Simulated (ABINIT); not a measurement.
Planning a run of ABINIT 10.8.3 on Ca2Pb (Fm-3m). The input:

```
acell 3*1.0 Angstrom
rprim 
  0.000000000000 3.801573480000 3.801573480000
  3.801573480000 0.000000000000 3.801573480000
  3.801573480000 3.801573480000 0.000000000000
ntypat 2
znucl 20 82
natom 3
typat 1 1 2
xred 
  0.750000000000 0.750000000000 0.750000000000
  0.250000000000 0.250000000000 0.250000000000
  0.000000000000 0.000000000000 0.000000000000
pp_dirpath "pseudos"
pseudos "Ca.upf, Pb.upf"
ecut 30
ngkpt 2 2 2
nshiftk 1
shiftk 0 0 0
kptopt 1
chksymbreak 0
istwfk *1
occopt 1
irdwfk 1
optdriver 4
nband 89
gwcalctyp 10
ecutsigx 30
symsigma 1
nkptgw 3
kptgw 
  0.0000000000 0.0000000000 0.0000000000
  0.5000000000 0.0000000000 0.0000000000
  0.5000000000 0.5000000000 0.0000000000
bdgw 
  14 26
  14 26
  14 26
ecuteps 3.9
irdscr 1
ppmodel 1
indata_prefix "in"
outdata_prefix "out"
tmpdata_prefix "tmp"
```

```sh
OMP_NUM_THREADS=1 mpirun -n 4 abinit run.abi > log
```

**Question.** How long will it take on 4 MPI ranks of Arm Neoverse N1, shared host, and how much memory?

It took 32 s; on shared hardware allow 16 s to 64 s. Peak host memory was 1.1 GiB.

[Paths, hosts, dates, memory and timing lines, banners, echoed tables and standing remarks are left out of the program output.]

[Logs are printed without paths, hosts, clocks, repeated set-up lines and the standing remarks that a program may print on its own settings, such as how far it seeks lower states.]

[Runs of the session that timed out or met a known fault of the program may be left out.]

[Hosts, paths, dates, database ids (printed as entryN), source tags and the programs' standing remarks are cut or masked in the printed files.]

[G0W0 gaps are taken among the corrected bands and points alone; a level outside them can change the order at an edge.]

[Where the unnamed code stands beside ABINIT at settings called matched, ABINIT's density can come from a denser mesh and the files from another edition; pairs whose starting gaps differed by over 0.03 eV were left out, so agreement reads better than it is.]
